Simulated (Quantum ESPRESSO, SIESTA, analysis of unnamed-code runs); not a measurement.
# V_Cu (site 2) in Cu2O (Pn-3m): how far do the levels depend on the basis and the k-points? (SIESTA), part 2 of 4

Question: at which Fermi levels does V_Cu (site 2) in Cu2O (Pn-3m) change its charge, and how much of the answer depends on the basis and the k-points? The model is a cell of 72 host atoms with 1 Cu taken out.

SIESTA 5.4.2; SIESTA numerical-orbital DFT, PBEsol, DZP basis, PseudoDojo 0.4.1 potentials converted to PSML; charged supercells in a uniform background, point-charge correction with alignment at far sites.

So far. Step 2 (Band edges): The gap at this level is 0.46 eV.

In doubt: a PseudoDojo file used here is known to give poor structures and forces, which bears on pressures, cells, forces and phonons.

## Step 3: Relaxing each charge state

Level of this step: SIESTA numerical-orbital DFT, PBEsol, DZP basis, PseudoDojo 0.4.1 potentials converted to PSML; relaxation of all atoms of a defect supercell (SIESTA).

Each state starts from the atoms near the defect displaced at random, so that no symmetry of the ideal site is imposed. An odd electron count needs spin polarisation, and the total moment is held fixed to keep the state apart from its neighbours in spin. Basis functions without a nucleus stand at the vacant site, for electrons that may collect there. Charge 0 is shown in full.

File defect.fdf:

```
SystemName                      Cu47O24
SystemLabel                     defect
NumberOfSpecies                 3
NumberOfAtoms                   72
%block ChemicalSpeciesLabel
  1   29 Cu
  2    8 O
  3  -29 Cu_ghost
%endblock ChemicalSpeciesLabel
LatticeConstant                 1.0 Ang
%block LatticeVectors
     8.487276000     4.243638000     0.000000000
    -8.487276000     8.487276000     0.000000000
     0.000000000     0.000000000     8.487276000
%endblock LatticeVectors
AtomicCoordinatesFormat         Fractional
%block AtomicCoordinatesAndAtomicSpecies
     0.166666745     0.041666686     0.125000059  1
     0.505432818     0.377204411     0.125264225  1
     0.833333412     0.208333353     0.125000059  1
     0.166666588     0.291666647     0.125000059  1
     0.499999922     0.124999980     0.125000059  1
     0.838324837     0.457892274     0.124014906  1
     0.000000000     0.125000059     0.374999941  1
     0.336328536     0.455949719     0.372766452  1
     0.670009010     0.289176686     0.375136548  1
    -0.001376738     0.372727612     0.380013731  1
     0.335344790     0.212620851     0.376227176  1
     0.666666667     0.041666608     0.374999941  1
     0.000000000     0.000000000     0.000000000  2
     0.333333333     0.333333333     0.000000000  2
     0.666666667     0.166666667     0.000000000  2
     0.000000000     0.250000000     0.250000000  2
     0.333333333     0.083333333     0.250000000  2
     0.669670847     0.419750350     0.246302668  2
     0.166666745     0.041666686     0.625000059  1
     0.501935325     0.372428202     0.621562206  1
     0.833333412     0.208333353     0.625000059  1
     0.166666588     0.291666647     0.625000059  1
     0.499999922     0.124999980     0.625000059  1
     0.829457059     0.459937836     0.627134620  1
     0.000000000     0.125000059     0.874999941  1
     0.333333333     0.458333392     0.874999941  1
     0.666666667     0.291666726     0.874999941  1
     0.000000000     0.374999941     0.874999941  1
     0.333333333     0.208333274     0.874999941  1
     0.666666667     0.041666608     0.874999941  1
     0.000000000     0.000000000     0.500000000  2
     0.335400353     0.335233631     0.505105965  2
     0.666666667     0.166666667     0.500000000  2
     0.000000000     0.250000000     0.750000000  2
     0.333333333     0.083333333     0.750000000  2
     0.671997137     0.416870931     0.750440331  2
     0.166666745     0.541666686     0.125000059  1
     0.500000078     0.875000020     0.125000059  1
     0.835595846     0.711550166     0.121141342  1
     0.166666588     0.791666647     0.125000059  1
     0.504104469     0.628818408     0.124601423  1
     0.833333255     0.958333314     0.125000059  1
     0.004773526     0.625799581     0.377959804  1
     0.333333333     0.958333392     0.374999941  1
     0.671156232     0.791085061     0.377494448  1
    -0.001808054     0.873278523     0.380273027  1
     0.334540302     0.704582443     0.375469332  1
     0.000000000     0.500000000     0.000000000  2
     0.333333333     0.833333333     0.000000000  2
     0.671985186     0.668157366     0.001682717  2
    -0.005210076     0.748487472     0.252019824  2
     0.328650943     0.584194598     0.251335513  2
     0.666666667     0.916666667     0.250000000  2
     0.166666745     0.541666686     0.625000059  1
     0.500000078     0.875000020     0.625000059  1
     0.831613388     0.710785271     0.628842798  1
     0.166666588     0.791666647     0.625000059  1
     0.499872969     0.622933473     0.630138852  1
     0.833333255     0.958333314     0.625000059  1
     0.000000000     0.625000059     0.874999941  1
     0.333333333     0.958333392     0.874999941  1
     0.666666667     0.791666726     0.874999941  1
     0.000000000     0.874999941     0.874999941  1
     0.333333333     0.708333274     0.874999941  1
     0.671245327     0.544361218     0.877513224  1
     0.000558647     0.503792834     0.497231703  2
     0.333333333     0.833333333     0.500000000  2
     0.663683647     0.662737518     0.502104093  2
     0.000000000     0.750000000     0.750000000  2
     0.333333333     0.583333333     0.750000000  2
     0.666666667     0.916666667     0.750000000  2
     0.666666667     0.541666608     0.374999941  3
%endblock AtomicCoordinatesAndAtomicSpecies
%block kgrid.MonkhorstPack
    1   0   0  0.25
    0   1   0  0.25
    0   0   1  0.25
%endblock kgrid.MonkhorstPack
XC.Functional                   GGA
XC.Authors                      PBEsol
PAO.BasisSize                   DZP
PAO.EnergyShift                 0.005 Ry
Mesh.Cutoff                     300 Ry
Spin                            polarized
%block DM.InitSpin
     2   0.200
     6   0.200
     9   0.200
    18   0.200
    68   0.200
%endblock DM.InitSpin
Spin.Fix                        true
Spin.Total                      1.0
OccupationFunction              FD
ElectronicTemperature           0.01 eV
MaxSCFIterations                150
SCF.MustConverge                true
SCF.Mixer.Method                Pulay
SCF.Mixer.Weight                0.1
SCF.Mixer.History               10
SCF.DM.Tolerance                3.0e-4
SCF.H.Tolerance                 3.0e-3 eV
WriteForces                     true
Charge.Mulliken                 end
SaveRho                         true
SaveElectrostaticPotential      true
Charge.Hirshfeld                end
Charge.Voronoi                  end
MD.TypeOfRun                    Broyden
MD.Steps                        90
MD.MaxForceTol                  0.04 eV/Ang
MD.MaxDispl                     0.15 Ang
WriteCoorStep                   true
AtomCoorFormatOut               Fractional
%block Geometry.Constraints
  atom [72]
%endblock Geometry.Constraints
```

Run with:

```
$ OMP_NUM_THREADS=1 siesta defect.fdf > defect.out
```

What it wrote:

```text
Version         : 5.4.2

                           ***********************
                           *  WELCOME TO SIESTA  *
                           ***********************

[...]
reinit: Reading from file defect.fdf

reinit: -----------------------------------------------------------------------
reinit: System Name: Cu47O24
reinit: -----------------------------------------------------------------------
reinit: System Label: defect
reinit: -----------------------------------------------------------------------

[...]
initatom: Reading input for the pseudopotentials and atomic orbitals ----------
Species number:   1 Atomic number:   29 Label: Cu
Species number:   2 Atomic number:    8 Label: O
Species number:   3 Atomic number:  -29 Label: Cu_ghost (floating PAOs)

[... pseudopotential checks and orbital generation ...]

prinput: Basis input

PAO.BasisType split

%block ChemicalSpeciesLabel
    1   29 Cu                      # Species index, atomic number, species label
    2    8 O                       # Species index, atomic number, species label
    3  -29 Cu_ghost                # Species index, atomic number, species label
%endblock ChemicalSpeciesLabel

%block PAO.Basis                 # Define Basis set
# WARNING: This information might be incomplete!
Cu                    5                    # Species label, number of l-shells
 n=3   0   1                         # n, l, Nzeta
   2.281
   1.000
 n=4   0   2                         # n, l, Nzeta
   6.817      4.710
   1.000      1.000
 n=3   1   1                         # n, l, Nzeta
   2.547
   1.000
 n=4   1   1                         # n, l, Nzeta
   6.817
   1.000
 n=3   2   2                         # n, l, Nzeta
   4.548      2.614
   1.000      1.000
O                     2                    # Species label, number of l-shells
 n=2   0   2                         # n, l, Nzeta
   3.812      2.360
   1.000      1.000
 n=2   1   2 P   1                   # n, l, Nzeta, Polarization, NzetaPol
   4.715      2.899
   1.000      1.000
Cu_ghost              5                    # Species label, number of l-shells
 n=3   0   1                         # n, l, Nzeta
   2.281
   1.000
 n=4   0   2                         # n, l, Nzeta
   6.817      4.710
   1.000      1.000
 n=3   1   1                         # n, l, Nzeta
   2.547
   1.000
 n=4   1   1                         # n, l, Nzeta
   6.817
   1.000
 n=3   2   2                         # n, l, Nzeta
[...]
%endblock PAO.Basis

prinput: ----------------------------------------------------------------------

coor:   Atomic-coordinates input format  =     Fractional

[...]
siesta: System type = bulk

initatomlists: Number of atoms, orbitals, and projectors:     72  1224  1158

[... echo of the settings ...]

siesta: k-grid: Number of k-points = 1
siesta: k-points from Monkhorst-Pack grid
siesta: k-cutoff (effective) =     4.244 Ang
siesta: k-point supercell and displacements
siesta: k-grid:     1     0     0      0.250
siesta: k-grid:     0     1     0      0.250
siesta: k-grid:     0     0     1      0.250

diag: Algorithm                                     = D&C
diag: Absolute tolerance                            =  0.100E-15
diag: Orthogonalization factor                      =  0.100E-05

superc: Internal auxiliary supercell:     3 x     3 x     3  =      27
superc: Number of atoms, orbitals, and projectors:   1944  33048  31266

siesta: Constraint (1): pos
  [ 72 ]

                     ====================================
                        Begin Broyden opt. move =      0
                     ====================================

[...]
superc: Internal auxiliary supercell:     3 x     3 x     3  =      27
superc: Number of atoms, orbitals, and projectors:   1944  33048  31266

outcell: Unit cell vectors (Ang):
        8.487276    4.243638    0.000000
       -8.487276    8.487276    0.000000
        0.000000    0.000000    8.487276

outcell: Cell vector modules (Ang)   :    9.489063   12.002821    8.487276
outcell: Cell angles (23,13,12) (deg):     90.0000     90.0000    108.4349
outcell: Cell volume (Ang**3)        :    917.0568
[...]
Initializing Density Matrix...

[...]
DM filled with atomic data (user-defined):

InitMesh: MESH = 96 x 120 x 90 = 1036800
InitMesh: Mesh cutoff (required, used) =   300.000   306.941 Ry

[...]
iscf     Eharris(eV)        E_KS(eV)     FreeEng(eV)     dDmax     Ef_up Ef_dn(eV) dHmax(eV)
   scf:    1  -249551.298936  -251913.132244  -251913.136612  1.705564  1.311954  1.241800 34.286947
[...]
scf:    2  -253318.237237  -252727.503230  -252727.503865  0.877975 -0.296531 -0.695724 19.231430
[...]
scf:    3  -253101.567189  -252984.900173  -252984.900301  0.408572 -1.749229 -2.441500  7.275201
[...]
scf:    4  -253001.702678  -252995.398597  -252995.399057  0.048771 -1.985649 -2.766707  2.450154
[...]
scf:    5  -252997.337753  -252996.577052  -252996.577548  0.018504 -2.090913 -2.886595  1.054266
[...]
scf:    6  -252996.964379  -252996.860767  -252996.861278  0.020935 -2.197389 -2.990296  0.367415
[...]
scf:    7  -252996.924312  -252996.897727  -252996.898227  0.006541 -2.225551 -3.011205  0.166369
[...]
scf:    8  -252996.925410  -252996.912411  -252996.912898  0.007181 -2.258379 -3.037589  0.110459
[...]
scf:    5  -252997.601582  -252997.601498  -252997.601985  0.000283 -2.348189 -3.093738  0.012736
[...]
scf:    6  -252997.601610  -252997.601563  -252997.602049  0.000286 -2.347059 -3.093601  0.005937
[...]
scf:    7  -252997.601588  -252997.601576  -252997.602063  0.000113 -2.347924 -3.093583  0.003819
[...]
scf:    8  -252997.601588  -252997.601583  -252997.602070  0.000103 -2.348471 -3.093551  0.002769
     spin moment: {S} , |S| = {        0.0        0.0    1.00000 }     1.00000

SCF Convergence by DM+H criterion
[...]
SCF cycle converged after 8 iterations

[...]
siesta: E_KS(eV) =          -252997.6016

siesta: Atomic forces (eV/Ang):
     1    0.014164    0.005860   -0.001235
     2   -0.033291    0.030601    0.006113
     3    0.004943    0.004045   -0.003829
     4   -0.001477    0.003454   -0.003837
     5   -0.003326   -0.008022    0.007541
     6   -0.017201    0.014844    0.010811
     7    0.003588    0.004274   -0.004767
     8   -0.004050   -0.009650   -0.008868
     9   -0.009575    0.023864    0.018694
    10    0.007710    0.005285    0.014734
[...]
68    0.004001   -0.011283   -0.014285
    69    0.000603    0.006773   -0.009206
    70    0.010248    0.002570    0.003792
    71   -0.007531   -0.000512   -0.008510
    72    0.003951    0.000513    0.003880
   Tot   -0.001068   -0.014908    0.011637
   Max    0.033291
   Res    0.010000    sqrt( Sum f_i^2 / 3N )
   Max    0.033291    constrained

Stress tensor Voigt[x,y,z,yz,xz,xy] (kbar):       20.46       18.26       18.57        0.74        0.67        0.14
[...]
outcoor: Relaxed atomic coordinates (fractional):
    0.16502192    0.04151232    0.12458164   1       1  Cu
    0.51081466    0.38057794    0.13589313   1       2  Cu
    0.83428652    0.20892211    0.12595156   1       3  Cu
    0.17274269    0.29356397    0.12486667   1       4  Cu
    0.49987704    0.12525716    0.12620501   1       5  Cu
    0.82513912    0.45962666    0.13485059   1       6  Cu
    0.00091965    0.12587422    0.37455311   1       7  Cu
    0.32892218    0.45771486    0.37466584   1       8  Cu
    0.66699240    0.30190328    0.36984510   1       9  Cu
    0.00134460    0.37628902    0.37427827   1      10  Cu
[...]
-0.00305012   -0.00093910    0.00022430   2      13  O
    0.34408297    0.33650539    0.00537061   2      14  O
    0.66697458    0.16624394    0.00089648   2      15  O
    0.00352104    0.25132350    0.24793668   2      16  O
    0.33204895    0.08299711    0.25050720   2      17  O
    0.66838758    0.43641380    0.26931624   2      18  O
[...]
0.00166369    0.00078721    0.50026009   2      31  O
    0.33276481    0.33444835    0.50217319   2      32  O
    0.66681247    0.17205843    0.48985346   2      33  O
   -0.00313531    0.24999885    0.74991911   2      34  O
[...]
0.33460868    0.95886830    0.87510177   1      61  Cu
    0.66728364    0.79199512    0.87448309   1      62  Cu
   -0.00232023    0.87360137    0.87408861   1      63  Cu
    0.33491264    0.70759653    0.87412595   1      64  Cu
    0.66712171    0.54181926    0.87563672   1      65  Cu
[...]
0.32981409    0.83157997    0.50168218   2      67  O
    0.66662000    0.64673475    0.48192582   2      68  O
   -0.00944256    0.74739715    0.74636864   2      69  O
    0.34319495    0.58513223    0.74691560   2      70  O
    0.66638368    0.91702183    0.74900812   2      71  O
    0.66666667    0.54166661    0.37499994   3      72  Cu_ghost

[...]
siesta: Final energy (eV):
siesta:  Band Struct. =  -35997.312623
siesta:       Kinetic =  118490.163385
siesta:       Hartree =   89923.246855
[...]
siesta:         Exch. =  -30394.317068
siesta:         Corr. =   -1809.227412
[...]
siesta:   Exch.-corr. =  -32203.544480
siesta:  Ion-electron = -300674.223372
siesta:       Ion-ion = -128533.243970
[...]
siesta:         Total = -252997.601583
siesta:      Fermi_up =      -2.348471
siesta:      Fermi_dn =      -3.093551

siesta: Stress tensor (static) (eV/Ang**3):
siesta:     0.012768    0.000090    0.000420
siesta:     0.000090    0.011396    0.000461
siesta:     0.000420    0.000461    0.011589

siesta: Cell volume =        917.056799 Ang**3

siesta: Pressure (static):
siesta:                Solid            Molecule  Units
siesta:          -0.00012980         -0.00012724  Ry/Bohr**3
siesta:          -0.01191784         -0.01168253  eV/Ang**3
siesta:         -19.09448027        -18.71746987  kBar

[...]
mulliken: Qtot =      519.000

[...]
mulliken: Qtot =      518.000

Mulliken Atomic Populations:
Atom #   charge [q] valence [e]      Sz [e]  Species
     1     0.441165   18.558835    0.015037  Cu
     2     0.371589   18.628411    0.036523  Cu
     3     0.458677   18.541323    0.017947  Cu
     4     0.433021   18.566979    0.011354  Cu
     5     0.454052   18.545948    0.011794  Cu
     6     0.366069   18.633931    0.020163  Cu
     7     0.439043   18.560957    0.011242  Cu
     8     0.450190   18.549810    0.025934  Cu
     9     0.376116   18.623884    0.024780  Cu
    10     0.429665   18.570335    0.008883  Cu
[...]
13    -0.862622    6.862622    0.007918  O
    14    -0.849983    6.849983    0.011455  O
    15    -0.875709    6.875709    0.009605  O
    16    -0.866910    6.866910    0.009274  O
    17    -0.868094    6.868094    0.008283  O
    18    -0.827177    6.827177    0.024463  O
[...]
31    -0.869739    6.869739    0.008367  O
    32    -0.877813    6.877813    0.012297  O
    33    -0.852296    6.852296    0.010944  O
    34    -0.865806    6.865806    0.008620  O
[...]
61     0.441873   18.558127    0.009776  Cu
    62     0.458966   18.541034    0.014959  Cu
    63     0.425872   18.574128    0.005005  Cu
    64     0.432847   18.567153    0.005792  Cu
    65     0.440356   18.559644    0.007290  Cu
[...]
67    -0.864762    6.864762    0.009309  O
    68    -0.826621    6.826621    0.024112  O
    69    -0.851633    6.851633    0.011481  O
    70    -0.852786    6.852786    0.011462  O
    71    -0.875830    6.875830    0.009613  O
    72    19.420813   -0.420813   -0.000844  Cu_ghost
 Total    19.000000                1.000000

[...]
Job completed
```

The steps and moves of this run count from the displaced start.

Relaxation path:

| step | energy less that of the first step (eV) | largest force (eV/Å) |
| --- | --- | --- |
| 0 | 0.0000 | 1.9232 |
| 1 | -0.3758 | 0.6127 |
| 2 | -0.4265 | 0.3678 |
| 3 | -0.4622 | 0.3520 |
| 4 | -0.4954 | 0.3319 |
| 5 | -0.5292 | 0.2832 |
| 6 | -0.5780 | 0.1733 |
| 7 | -0.5971 | 0.1359 |
| 8 | -0.6078 | 0.1145 |
| 9 | -0.6304 | 0.0987 |
| 10 | -0.6386 | 0.0845 |
| 11 | -0.6623 | 0.0622 |
| 12 | -0.6671 | 0.0549 |
| 13 | -0.6745 | 0.0456 |

The atoms that moved most (Å):

| atom | dx | dy | dz | length |
| --- | --- | --- | --- | --- |
| O18 | -0.152 | 0.136 | 0.196 | 0.283 |
| O68 | 0.161 | -0.123 | -0.171 | 0.265 |
| Cu9 | -0.133 | 0.096 | -0.044 | 0.170 |
| Cu6 | -0.126 | -0.041 | 0.093 | 0.162 |
| Cu56 | 0.006 | -0.100 | -0.114 | 0.152 |
| Cu58 | 0.071 | 0.049 | -0.123 | 0.150 |
| Cu45 | 0.048 | -0.107 | 0.030 | 0.121 |
| O53 | 0.053 | -0.049 | 0.093 | 0.118 |

The atoms nearest to the centre after the run:

| atom | distance (Å) |
| --- | --- |
| O18 | 1.554 |
| O68 | 1.554 |
| Cu2 | 2.870 |
| Cu45 | 2.871 |
| Cu9 | 2.879 |
| Cu56 | 2.881 |
| Cu58 | 2.883 |
| Cu6 | 2.885 |

Energies on the run's own zero. States near gap, by row:

| spin | k | band | energy (eV) | filled by count |
| --- | --- | --- | --- | --- |
| up | 0 | 515 | -3.338 | 1 |
| up | 0 | 516 | -3.314 | 1 |
| up | 0 | 517 | -3.253 | 1 |
| up | 0 | 518 | -3.174 | 1 |
| up | 0 | 519 | -3.084 | 1 |
| up | 0 | 520 | -2.064 | 0 |
| up | 0 | 521 | -1.716 | 0 |
| up | 0 | 522 | -1.417 | 0 |
| up | 0 | 523 | -1.194 | 0 |
| down | 0 | 514 | -3.375 | 1 |
| down | 0 | 515 | -3.313 | 1 |
| down | 0 | 516 | -3.288 | 1 |
| down | 0 | 517 | -3.235 | 1 |
| down | 0 | 518 | -3.15 | 1 |
| down | 0 | 519 | -3.038 | 0 |
| down | 0 | 520 | -2.044 | 0 |
| down | 0 | 521 | -1.696 | 0 |
| down | 0 | 522 | -1.399 | 0 |

Spin density in the bc plane at fractional x = 0.667, through the centre, with atoms of Cu and O within 0.45 Å of it.

Ten even steps from '0' (-0.07 × 1e-2 e/Å³) to '9' (5.93 × 1e-2 e/Å³), each cell a mean:
```
0000001000000000000000010000000000
0000000013100000001100000131000000
0000000015110000000000000151100000
0100000001340000002000000013400000
0000000000000000001000000000000000
0000000000000100000000000000000000
0000000000000011000000000000000000
0000000000000000000000000000000000
0000000000000000000000000000000000
0000000000000000000000000000000000
0000000000000000000000000000000000
0000000000000000000002100000000000
0000001000000000000001210000000000
0000000002110000000000100321000000
0000000019130000000000000634200000
0000000001181000000000000015200000
0000000000000020000000000000000000
0000000000000012100000000000000000
0000000000000002100000000000000000
0000000000000000000000000000000000
0000000000000000000000000000000000
0000000000000000000000000000000000
0000000000000000000000000000000000
0000000000000000000000100000000000
```
Columns run along b (12.0 Å), rows up along c (8.5 Å). Atoms in or near the plane, at fractional coordinates: Cu at (0.30, 0.37), Cu at (0.04, 0.38), O at (0.17, 0.00), O at (0.44, 0.27), Cu at (0.29, 0.88), Cu at (0.04, 0.88), O at (0.17, 0.49), O at (0.42, 0.75), Cu at (0.78, 0.38), O at (0.67, 0.00), O at (0.91, 0.26), Cu at (0.79, 0.87), Cu at (0.54, 0.88), O at (0.65, 0.48) and more.

(Part 2 of 4 ends here.)

[Logs are printed without paths, hosts, clocks, repeated set-up lines and the standing remarks that a program may print on its own settings, such as how far it seeks lower states.]

[Hosts, paths, dates, database ids (printed as entryN), source tags and the programs' standing remarks are cut or masked in the printed files.]

[For some hosts the program warned that the k-mesh of the response run may be too coarse for force constants and the static dielectric constant; such warnings are not shown here.]

[Charge tables in the logs are Mulliken or Hirshfeld populations, whose sizes and signs can differ; where basis functions stand at a vacancy, SIESTA counts their charge against the missing atom's valence.]

[In relaxation paths of CP2K, step 0 can be the structure after the first move, since the trajectory file begins there, and the last row can be the final structure solved once more.]

[This study's Quantum ESPRESSO runs used version 7.5.]
